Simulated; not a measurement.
# BAs (F-43m): from the cell to its phonons

Aim: the vibrations of BAs (F-43m), their spectra, and whether the structure is stable.

Program: an electronic-structure code. Level of theory: DFT PBE, scalar-relativistic, plane waves, PAW. Results are calculated unless marked as measured.

**Measured values to reproduce.**

“Thermal expansion coefficients of high thermal conducting BAs and BP materials” (2019, arxiv:1906.04101) reports for BAs, zinc blende, by single-crystal XRD (Mo K-alpha) (CVT-grown single crystal, 100 K): lattice constant a (cubic a at 100 K) 4.7741 ± 0.0015 Å.

“Basic Physical Properties of Cubic Boron Arsenide” (2019, arxiv:1911.11281) reports for BAs, zinc blende, by UV-visible absorption (single crystal grown by chemical vapor transport, 300 K): band gap (indirect optical gap from absorption edge) 1.82 eV [room-temperature optical absorption edge, not a zero-temperature fundamental gap].

## 1. Set-up

The structure is cubic, space group F-43m (No. 216). Conventional cell: a = 4.777 Å, b = 4.777 Å, c = 4.777 Å, α = 90.00°, β = 90.00°, γ = 90.00°. Nearest to B lie 4 As at 2.07 Å. As has 4 B at 2.07 Å nearest. Farther neighbours are not listed.

Structure file:

```cif
data_structure
_symmetry_space_group_name_H-M 'F-43m'
_symmetry_Int_Tables_number 216
_cell_length_a 4.7770
_cell_length_b 4.7770
_cell_length_c 4.7770
_cell_angle_alpha 90.000
_cell_angle_beta 90.000
_cell_angle_gamma 90.000
_cell_volume 109.01
loop_
_atom_site_label
_atom_site_type_symbol
_atom_site_symmetry_multiplicity
_atom_site_Wyckoff_symbol
_atom_site_fract_x
_atom_site_fract_y
_atom_site_fract_z
_atom_site_occupancy
B1 B 4 a 0.00000 0.00000 0.00000 1
As1 As 4 d 0.25000 0.25000 0.75000 1
```

## 2. Bringing the structure to rest

The cell and atoms are relaxed, since residual forces and stress would shift the frequencies.

Input file input.yaml:

```yaml
crystal:
  lattice:
    - [0.0, 2.3885, 2.3885]
    - [2.3885, 0.0, 2.3885]
    - [2.3885, 2.3885, 0.0]
  atoms:
    - { symbol: B, position: [0.0, 0.0, 0.0] }
    - { symbol: As, position: [0.25, 0.25, 0.25] }
kpoints:
  mp_grid: { grid: [10, 10, 10] }
hamiltonian:
  xc: pbe
scf:
  occupations: { method: gaussian, width: 0.02 }
output:
  forces: true
  stress: true
  eigenvalues: true
relax:
  adjacent_minimum: "off"
  f_tol: 0.005
  max_steps: 80
  cell: { stress_tol: 0.05 }
```

Launch:

```console
$ dft run input.yaml --threads 4 --pin off --max-ram 7168MiB --backend cpu --events-out ev --progress --plain --runs-dir out
```

Numbers of over 12 decimals in the logs are rounded to 6 here.

The log of the run:

```text
Engine: dft, x86_64-unknown-linux-gnu
Pseudopotentials: kind: paw
Pseudopotential: B, paw, valence charge 3, recommended cutoff 420 eV (normal), B.paw
Pseudopotential: As, paw, valence charge 15, recommended cutoff 420 eV (normal), As.paw
Functional definition: PBE
  parameter kappa = 0.804
  parameter beta = 0.066725
  exchange = pbe_x(kappa = kappa, mu = beta*pi^2/3)
  correlation = pbe_c(beta = beta)
Crystal: 2 atoms, lattice volume = 27.252 Å³
Basis set: ecut = 420 eV, 531 PW (Γ), exchange–correlation on 48×48×48 points (8 copies of the dense FFT grid, shifted against one another)
Bands: 13, of which v1, the nominal top of the filled ones, is band 9 counted from 1 (8 counted from 0)
Symmetry: 24 space group operations
Space group: F-43m (ITA 216), of the structure as read, at distance tolerance 3.0e-5 Å
k-points: 47 of 1000 (time reversal used)
Non-local potential: B, projectors of the file, l = 0: 2, l = 1: 2, l = 2: 1
Non-local potential: As, projectors of the file, l = 0: 2, l = 1: 2, l = 2: 3, l = 3: 1
PAW form: soft (Blöchl's): semilocal exchange-correlation on the pseudo side does not see the compensation charge
PAW one-centre angular grid: B, 110 points (default); XC on 64 Gauss nodes
PAW one-centre angular grid: As, 590 points (default); XC on 64 Gauss nodes
Initial density: superposition of atomic densities (neutral atoms: chi_scale 0, normalization atom), corrected by the library's trained network
Initial wavefunctions: pseudopotential atomic-orbital guess
Functional: x = pbe(κ = 0.804, μ = 0.219515), c = pbe(β = 0.066725)
SCF iter   1: F=—  HF=-5012.100099 eV  |F-HF|=—  |Δ(HF+E_count)|=         —  Δρ=7.94e-4  dr2=9.93e-5  ethr=1.77e-3  ⟨swp⟩=6.0  Hψ=3363  notcnv=0
preconditioner: auto → none  [insulator: Δε(μ)=1.185 eV  Ē_g=12.413 eV  σ=0.020 eV  W_gap=1.00  n_scr=8 (ndim 8)  ℏωp=20.1 eV  f_vac=0.001  D(μ)=0.00/eV (n_scr^D=0)  ε∞_Penn≈3.6]
SCF iter   2: F=—  HF=-5012.100235 eV  |F-HF|=—  |Δ(HF+E_count)|=   1.36e-4  Δρ=4.47e-4  dr2=3.15e-5  ethr=5.51e-7  ⟨swp⟩=2.9  Hψ=1611  notcnv=0
SCF iter   3: F=—  HF=-5012.100260 eV  |F-HF|=—  |Δ(HF+E_count)|=   2.41e-5  Δρ=2.47e-4  dr2=5.70e-6  ethr=1.75e-7  ⟨swp⟩=2.2  Hψ=980  notcnv=0
SCF iter   4: F=—  HF=-5012.100282 eV  |F-HF|=—  |Δ(HF+E_count)|=   2.29e-5  Δρ=4.70e-5  dr2=6.16e-7  ethr=3.17e-8  ⟨swp⟩=2.8  Hψ=1034  notcnv=0
iter 5 did not close the SCF: its close was put off for the readings that it lacked (scf_convergence_deferred on its scf_iter line)
SCF iter   5: F=-5012.100282 eV  HF=-5012.100282 eV  |F-HF|=5.48e-8  |Δ(HF+E_count)|=   4.94e-8  Δρ=1.85e-5  dr2=8.31e-8  ethr=3.42e-9  ⟨swp⟩=2.0  Hψ=1016  notcnv=0
SCF iter   6: F=-5012.100282 eV  HF=-5012.100282 eV  |F-HF|=1.04e-8  |Δ(HF+E_count)|=   9.34e-9  Δρ=6.14e-6  dr2=7.48e-9  ethr=4.62e-10  ⟨swp⟩=2.4  Hψ=2014  notcnv=0
SCF 1 converged in 6 iterations: F = -5012.100282 eV  dr2 = 7.48e-9
  greatest PAW one-centre occupation: 0.999 electrons in one spin orbital (limit 2), on the As atom at site 1 (counted from 0), in its partial waves of l = 2
relax step   1: F+E_penalty+E_count = -5012.10028247 eV  Δ(F+E_penalty+E_count) = +0.000e0 eV  max|allowed force component| = 2.771e-16 eV/Å  Δτ_max = 0.0000 Å  P = +2.769 GPa  Ω = 27.252 Å³  (6 SCF iters, dr2 threshold 1.00e-7 eV, accepted)
Crystal: 2 atoms, lattice volume = 27.650 Å³
Basis set: ecut = 420 eV, 537 PW (Γ), exchange–correlation on 48×48×48 points (8 copies of the dense FFT grid, shifted against one another)
Initial density: handed on by an earlier stage of this run
Initial wavefunctions: those handed on with the density
iter 1 solved again at ethr=1.07e-5 eV; its pass at ethr=3.10e-3 eV (dr2=1.93e-3 eV) is discarded
SCF iter   1: F=—  HF=-5012.104949 eV  |F-HF|=—  |Δ(HF+E_count)|=         —  Δρ=2.17e-3  dr2=1.92e-3  ethr=1.07e-5  ⟨swp⟩=1.1  Hψ=3719  notcnv=0
preconditioner: auto → none  [insulator: Δε(μ)=1.187 eV  Ē_g=12.299 eV  σ=0.020 eV  W_gap=1.00  n_scr=8 (ndim 8)  ℏωp=20.0 eV  f_vac=0.002  D(μ)=0.00/eV (n_scr^D=0)  ε∞_Penn≈3.6]
SCF iter   2: F=—  HF=-5012.104387 eV  |F-HF|=—  |Δ(HF+E_count)|=   5.63e-4  Δρ=5.15e-4  dr2=9.17e-5  ethr=1.07e-5  ⟨swp⟩=2.0  Hψ=947  notcnv=0
SCF iter   3: F=—  HF=-5012.104372 eV  |F-HF|=—  |Δ(HF+E_count)|=   1.50e-5  Δρ=1.97e-4  dr2=1.22e-5  ethr=5.10e-7  ⟨swp⟩=2.4  Hψ=905  notcnv=0
SCF iter   4: F=—  HF=-5012.104374 eV  |F-HF|=—  |Δ(HF+E_count)|=   1.99e-6  Δρ=7.20e-5  dr2=1.81e-6  ethr=6.78e-8  ⟨swp⟩=2.0  Hψ=1033  notcnv=0
SCF iter   5: F=-5012.104374 eV  HF=-5012.104374 eV  |F-HF|=5.67e-8  |Δ(HF+E_count)|=   1.92e-7  Δρ=1.71e-5  dr2=7.58e-8  ethr=1.11e-9  ⟨swp⟩=2.1  Hψ=2262  notcnv=0
SCF 2 converged in 5 iterations: F = -5012.104374 eV  dr2 = 7.58e-8
relax step   2: F+E_penalty+E_count = -5012.10437399 eV  Δ(F+E_penalty+E_count) = -4.092e-3 eV  max|allowed force component| = 7.517e-17 eV/Å  Δτ_max = 0.0000 Å  P = +0.750 GPa  Ω = 27.650 Å³  energy of the carried Pulay correction = -2.452e-4 eV  (5 SCF iters, dr2 threshold 2.00e-7 eV, accepted)
Crystal: 2 atoms, lattice volume = 27.801 Å³
iter 1 solved again at ethr=1.50e-6 eV; its pass at ethr=3.10e-3 eV (dr2=2.70e-4 eV) is discarded
SCF iter   1: F=—  HF=-5012.104720 eV  |F-HF|=—  |Δ(HF+E_count)|=         —  Δρ=8.07e-4  dr2=2.68e-4  ethr=1.50e-6  ⟨swp⟩=1.2  Hψ=3566  notcnv=0
preconditioner: auto → none  [insulator: Δε(μ)=1.200 eV  Ē_g=12.256 eV  σ=0.020 eV  W_gap=1.00  n_scr=8 (ndim 8)  ℏωp=19.9 eV  f_vac=0.002  D(μ)=0.00/eV (n_scr^D=0)  ε∞_Penn≈3.6]
SCF iter   2: F=—  HF=-5012.104644 eV  |F-HF|=—  |Δ(HF+E_count)|=   7.65e-5  Δρ=1.96e-4  dr2=1.34e-5  ethr=1.49e-6  ⟨swp⟩=2.0  Hψ=754  notcnv=0
SCF iter   3: F=—  HF=-5012.104644 eV  |F-HF|=—  |Δ(HF+E_count)|=   5.73e-8  Δρ=7.63e-5  dr2=1.83e-6  ethr=7.44e-8  ⟨swp⟩=2.4  Hψ=896  notcnv=0
SCF iter   4: F=—  HF=-5012.104644 eV  |F-HF|=—  |Δ(HF+E_count)|=   3.97e-7  Δρ=2.96e-5  dr2=3.12e-7  ethr=1.02e-8  ⟨swp⟩=2.2  Hψ=1044  notcnv=0
SCF iter   5: F=-5012.104644 eV  HF=-5012.104644 eV  |F-HF|=9.74e-9  |Δ(HF+E_count)|=   3.72e-8  Δρ=7.29e-6  dr2=1.48e-8  ethr=1.11e-9  ⟨swp⟩=4.6  Hψ=2394  notcnv=0
SCF 3 converged in 5 iterations: F = -5012.104644 eV  dr2 = 1.48e-8
relax step   3: F+E_penalty+E_count = -5012.10464396 eV  Δ(F+E_penalty+E_count) = -2.700e-4 eV  max|allowed force component| = 6.926e-17 eV/Å  Δτ_max = 0.0000 Å  P = +0.023 GPa  Ω = 27.801 Å³  energy of the carried Pulay correction = -3.372e-4 eV  (5 SCF iters, dr2 threshold 2.00e-7 eV, accepted)
Initial wavefunctions: pseudopotential atomic-orbital guess (no wavefunctions were taken with the density)
iter 1 solved again at ethr=6.21e-8 eV; its pass at ethr=3.10e-3 eV (dr2=1.12e-5 eV) is discarded
SCF iter   1: F=—  HF=-5012.104993 eV  |F-HF|=—  |Δ(HF+E_count)|=         —  Δρ=3.52e-5  dr2=5.28e-8  ethr=6.21e-8  ⟨swp⟩=3.0  Hψ=4969  notcnv=0
preconditioner: auto → none  [insulator: Δε(μ)=1.204 eV  Ē_g=12.255 eV  σ=0.020 eV  W_gap=1.00  n_scr=8 (ndim 8)  ℏωp=19.9 eV  f_vac=0.001  D(μ)=0.00/eV (n_scr^D=0)  ε∞_Penn≈3.6]
SCF iter   2: F=—  HF=-5012.104996 eV  |F-HF|=—  |Δ(HF+E_count)|=   2.75e-6  Δρ=1.88e-5  dr2=1.96e-8  ethr=2.93e-10  ⟨swp⟩=2.0  Hψ=1034  notcnv=0
SCF iter   3: F=—  HF=-5012.104996 eV  |F-HF|=—  |Δ(HF+E_count)|=   9.11e-8  Δρ=6.18e-6  dr2=2.70e-9  ethr=1.09e-10  ⟨swp⟩=2.0  Hψ=796  notcnv=0
SCF iter   4: F=—  HF=-5012.104996 eV  |F-HF|=—  |Δ(HF+E_count)|=   1.02e-8  Δρ=1.07e-6  dr2=1.29e-10  ethr=1.50e-11  ⟨swp⟩=3.0  Hψ=1034  notcnv=0
SCF iter   5: F=-5012.104996 eV  HF=-5012.104996 eV  |F-HF|=2.73e-12  |Δ(HF+E_count)|=  2.91e-10  Δρ=1.47e-7  dr2=3.63e-12  ethr=1.00e-12  ⟨swp⟩=5.2  Hψ=2260  notcnv=0
SCF 4 converged in 5 iterations: F = -5012.104996 eV  dr2 = 3.63e-12
relax step   4: F+E_penalty+E_count = -5012.10499585 eV  Δ(F+E_penalty+E_count) = -3.519e-4 eV  max|allowed force component| = 7.055e-17 eV/Å  Δτ_max = 0.0000 Å  P = +0.038 GPa  Ω = 27.801 Å³  stress off target by 3.84e-2 GPa  SCF on the basis re-selected at this cell (its energy is not comparable with the rows above)  (5 SCF iters)
basis re-selected at this cell: Δ(F+E_penalty+E_count) = -3.519e-4 eV, ΔP = +0.015 GPa vs the last step (what re-selecting the basis moved, of the pressure what is left beyond the Pulay correction that the steps carried, after the strain that the cell walked since its last selection, with what the two solves' SCF thresholds leave and, on support functions, any second-order correction that the steps lacked; it is no m [...]
SCF converged after 5 iterations
Free energy (F): -5012.104996 eV
Harris-Foulkes:  -5012.104996 eV  (|F-HF|=2.73e-12)
Internal energy: -5012.104996 eV  (E = F + TS)
E sigma→0 (E₀):  -5012.104996 eV
Fermi energy:    11.412359 eV
--- Per-component energies (eV) ---
  E_band       = -215.046185
  E_kinetic    = 151.210373
  E_local      = -1711.360237  (includes V_loc(G=0)·N_el)
  E_nonlocal   = -657.826942
  E_hartree    = 946.619087
  E_xc         = -111.112688
  E_vxc        = -117.242221  (∫ρ·V_xc dr)
  E_paw        = -1915.279897  (= ΣΔE_a)
  E_vpaw       = 226.934596  (= ΣTr[D̂ρ^β])
  E_aug_tail   = 0.000006  (compensation charges beyond the density's cutoff)
  E_ewald      = -1714.354699
  E_smearing   = -0.000000  (= −TS)
  E_closure    = 0.000000  (closes the sum)
  Σ components = -5012.104996   (vs F -5012.104996, Δ=0.00e0)
--- Forces (eV/Å), atoms counted from 1 ---
  atom   1  B      0.00000000     0.00000000    -0.00000000
  atom   2  As    -0.00000000    -0.00000000    -0.00000000
  max |Σ_I F_I| component: 1.73e-16 eV/Å
--- Stress (GPa, compression-positive) ---
        0.038357       0.000000       0.000000
       -0.000000       0.038357       0.000000
        0.000000       0.000000       0.038357
  P = ⅓ Tr σ = 0.0384 GPa (0.384 kbar)
--- Band table (eV; the first three rows and the last of 47) ---
  k-point 0: bands = [... 5 lower, -4.4128, 10.8104, 10.8104, 10.8104, 14.0667, 14.0667, 14.0667, 15.2325]
  k-point 1: bands = [... 5 lower, -4.2516, 9.4270, 10.5163, 10.5163, 14.1669, 14.4556, 14.4556, 16.1574]
  k-point 2: bands = [... 5 lower, -3.7764, 7.0962, 9.9536, 9.9536, 13.9196, 15.1634, 15.1634, 17.8301]
  k-point 46: bands = [... 5 lower, -0.1997, 2.7939, 5.5748, 5.8259, 15.3332, 15.6189, 18.5236, 18.6597]
--- Relaxed structure (3 steps of the walk, 3 accepted, 1 SCFs on fresh bases) ---
  F+E_penalty+E_count = -5012.10499585 eV   max|allowed force component| = 7.055e-17 eV/Å   (the final SCF, on the basis selected at the relaxed cell)
  cell:  # Å, volume = 27.8007 Å³
    - [0, 2.404411, 2.404411]
    - [2.404411, 0, 2.404411]
    - [2.404411, 2.404411, 0]
  atoms:
    - { symbol: B, position: [0, 0, 0] }
    - { symbol: As, position: [0.25, 0.25, 0.25] }
```

Run time: 2.1 s. Hardware: 4 threads of AMD EPYC 7R43, shared host; peak memory 0.38 GiB.

The steps of the relaxation:

```tsv
step	energy less that of the first step (eV)	largest force component (eV/Å)	pressure (GPa)	volume (Å³)
1	0.0000	0.0000	2.77	27.25
2	-0.0041	0.0000	0.75	27.65
3	-0.0044	0.0000	0.02	27.80
4*	-0.0047	0.0000	0.04	27.80
```

Relaxation steps marked * repeat the geometry before them on a plane-wave basis chosen anew for their cell, so energy and pressure can jump there.

The run keeps the 24 symmetry operations that it works with, so distortions that break them were not tested.

```tsv
conventional cell, symmetrised	before	after	change
a (Å)	4.777	4.809	+0.7 %
b (Å)	4.777	4.809	+0.7 %
c (Å)	4.777	4.809	+0.7 %
volume (Å³/atom)	13.63	13.90	+2.0 %
```

Final coordinates:

```cif
data_structure
_symmetry_space_group_name_H-M 'P 1'
_symmetry_Int_Tables_number 1
_cell_length_a 3.4004
_cell_length_b 3.4004
_cell_length_c 3.4004
_cell_angle_alpha 60.000
_cell_angle_beta 60.000
_cell_angle_gamma 60.000
_cell_volume 27.80
loop_
_atom_site_label
_atom_site_type_symbol
_atom_site_fract_x
_atom_site_fract_y
_atom_site_fract_z
_atom_site_occupancy
B1 B 0.00000 0.00000 0.00000 1
As2 As 0.25000 0.25000 0.25000 1
```

This step gave:

| Item | Value |
| --- | --- |
| pressure | 0.03836 GPa |
| gap on the k-mesh | 1.204 eV |
| volume per atom | 13.90 Å³ |
| direct gap on mesh | 3.256 eV |

In this step the volume went from 13.63 to 13.90 Å³/atom.

## 3. Tight relaxation

Phonons need a cell at rest on their own settings, so the relaxation is repeated with tight tolerances on forces and stress on the k mesh and occupations of the first response run.

Input file input.yaml:

```yaml
crystal:
  lattice:
    - [0.0, 2.404411166, 2.404411166]
    - [2.404411166, 0.0, 2.404411166]
    - [2.404411166, 2.404411166, 0.0]
  atoms:
    - { symbol: B, position: [0.0, 0.0, 0.0] }
    - { symbol: As, position: [0.25, 0.25, 0.25] }
kpoints:
  mp_grid: { grid: [12, 12, 12] }
hamiltonian:
  xc: pbe
scf:
  occupations: { method: fixed }
output:
  forces: true
  stress: true
  eigenvalues: true
relax:
  adjacent_minimum: "off"
  f_tol: 0.001
  max_steps: 60
  cell: { stress_tol: 0.01 }
```

The log of the run:

```text
[...]
Crystal: 2 atoms, lattice volume = 27.801 Å³
Basis set: ecut = 420 eV, 537 PW (Γ), exchange–correlation on 48×48×48 points (8 copies of the dense FFT grid, shifted against one another)
Bands: 13, of which v1, the nominal top of the filled ones, is band 9 counted from 1 (8 counted from 0)
Symmetry: 24 space group operations
[...]
k-points: 72 of 1728 (time reversal used)
[...]
k-point 71: bands = [... 5 lower, -0.1884, 2.8452, 5.4473, 5.7371, 16.0665, 16.6367, 17.5777, 17.7271]
--- Relaxed structure (3 steps of the walk, 3 accepted, 1 SCFs on fresh bases) ---
[...]
cell:  # Å, volume = 27.8090 Å³
    - [0, 2.404650, 2.404650]
    - [2.404650, 0, 2.404650]
    - [2.404650, 2.404650, 0]
  atoms:
    - { symbol: B, position: [0, 0, 0] }
    - { symbol: As, position: [0.25, 0.25, 0.25] }
[key lines of the parts left out:]
SCF converged after 4 iterations
Free energy (F): -5012.105337 eV
Fermi energy:    10.805591 eV
P = ⅓ Tr σ = -0.0000 GPa (-0.000 kbar)
```

The job ended after 3.5 s (4 threads; peak memory 0.4 GiB; 12 s of CPU time).

Little changed from the start: no atom moved by 0.005 Å and no cell edge by 0.1 %.

Numbers from this step:

```
pressure          : -5.20e-6 GPa
gap on the k-mesh : 1.213 eV
```

The forces vanish by symmetry and the pressure is 0.000 GPa, within the tolerances set. The cell now holds 13.90 Å³/atom.

## 4. Modes at Γ

The zone centre comes first: it holds the modes that light can see, as far as symmetry allows. No field response is asked.

input.yaml, the sections that differ from step 3:

```yaml
crystal:
  lattice:
    - [0.0, 2.4046502024, 2.4046502024]
    - [2.4046502024, 0.0, 2.4046502024]
    - [2.4046502024, 2.4046502024, 0.0]
  atoms:
    - { symbol: B, position: [0.0, 0.0, 0.0] }
    - { symbol: As, position: [0.25, 0.25, 0.25] }
output:
  eigenvalues: true
phonons:
  method: dfpt
# kpoints, hamiltonian, scf: as in step 3
# relax: removed
```

The log of the run:

```text
zone centre: on kpoints.mp_grid the ground state, and the responses unless they are solved on pairs of k-points, stand on 163 of the mesh's 1728 k-points, reduced under 8 symmetry operations, with k and −k counted as one. Each operation leaves every solved displacement unchanged or reverses it
[...]
Crystal: 2 atoms, lattice volume = 27.809 Å³
Basis set: ecut = 420 eV, 537 PW (Γ), exchange–correlation on 48×48×48 points (8 copies of the dense FFT grid, shifted against one another)
Bands: 13, of which v1, the nominal top of the filled ones, is band 9 counted from 1 (8 counted from 0)
Symmetry: 24 space group operations
k-points: 163 of 1728 (irreducible under 8 space group operations, time reversal used)
[...]
SCF iter   1: F=—  HF=-5012.105309 eV  |F-HF|=—  |Δ(HF+E_count)|=         —  Δρ=7.27e-4  dr2=7.14e-5  ethr=1.77e-3  ⟨swp⟩=4.4  Hψ=10673  notcnv=0  defer=222
[...]
SCF iter   7: F=-5012.105337 eV  HF=-5012.105337 eV  |F-HF|=1.82e-12  |Δ(HF+E_count)|=   4.87e-9  Δρ=1.20e-7  dr2=1.43e-12  ethr=1.00e-12  ⟨swp⟩=5.5  Hψ=13116  notcnv=0
SCF 1 converged in 7 iterations: F = -5012.105337 eV  dr2 = 1.43e-12
[...]
DFPT response loops at Γ: preconditioner auto → none (the input reference at scf.mixing.eps_inf says where Resta's filter doesn't serve); β = 0.50; Broyden in place of MSR1
SCF converged after 7 iterations
Free energy (F): -5012.105337 eV
[...]
Internal energy: -5012.105337 eV  (E = F + TS)
E sigma→0 (E₀):  -5012.105337 eV
Fermi energy:    10.805591 eV
[...]
--- Band table (eV; the first three rows and the last of 163) ---
  k-point 0: bands = [... 5 lower, -4.4149, 10.8056, 10.8056, 10.8056, 14.0616, 14.0616, 14.0616, 15.2239]
  k-point 1: bands = [... 5 lower, -4.3029, 9.7749, 10.5925, 10.5925, 14.1731, 14.3431, 14.3431, 15.8911]
  k-point 2: bands = [... 5 lower, -3.9705, 7.8817, 10.1398, 10.1398, 14.0127, 14.9322, 14.9322, 17.2754]
  k-point 162: bands = [... 5 lower, -0.1884, 2.8452, 5.4473, 5.7371, 16.0665, 16.6367, 17.5777, 17.7271]
--- Phonons (Γ-DFPT): 2 representative perturbations + reference, on 163 of 1728 k-points (Σ response iterations 6) ---
  k mesh reduced under 8 symmetry operations, with k and −k counted as one. Each operation leaves every solved displacement unchanged or reverses it
  ASR residual: 8.247e-5 → 0.000e0 eV/Å²; symmetrization residual: 8.520e-7 eV/Å²
  ASR residual per site (eV/Å²): 2.38e-5 8.25e-5
  Γ frequencies (cm⁻¹): 0.00 0.00 0.00 677.30 677.30 677.30
  non-analytic LO–TO correction: not included (Born effective charges unavailable; polar crystals: no LO–TO splitting at Γ)
```

Elapsed: 6.2 s, on 4 threads; peak memory 0.52 GiB.

The column dr2 measures how far the density is from self-consistency, as an energy; F and HF (Harris–Foulkes) agree once it is small.

Numbers from this step:

| Item | Value |
| --- | --- |
| sum-rule residual before enforcement | 8.25e-5 eV/Å² |
| point group | -43m |
| highest optical mode at the zone centre (no LO-TO term) | 677.3 cm⁻¹ |
| lowest optical zone-centre mode | 677.3 cm⁻¹ |

Without the LO-TO term. Patterns of degenerate modes are one choice out of their space. The modes at Γ (shares of kinetic energy by element, %):

```tsv
mode	frequency (cm⁻¹)	symmetry	B %	As %
1	0.0	acoustic	13	87
2	0.0	acoustic	13	87
3	0.0	acoustic	13	87
4	677.3	T2	87	13
5	677.3	T2	87	13
6	677.3	T2	87	13
```

Displacements in mode 4 (677.3 cm⁻¹), the largest set to 1:
```
B1   0.00  0.00  1.00
As2  0.00  0.00 -0.14
```

Before it was imposed, the acoustic sum rule was missed by 8.2e-5 eV/Å². Small misses are needed for a sound result but don't prove that mesh and cutoff are converged. The lowest optical mode is real, 677 cm⁻¹.

[end of part 1 of 2]

[Logs are printed without paths, hosts, clocks, repeated set-up lines and the standing remarks that a program may print on its own settings, such as how far it seeks lower states.]

[Hosts, paths, dates, database ids (printed as entryN), source tags and the programs' standing remarks are cut or masked in the printed files.]
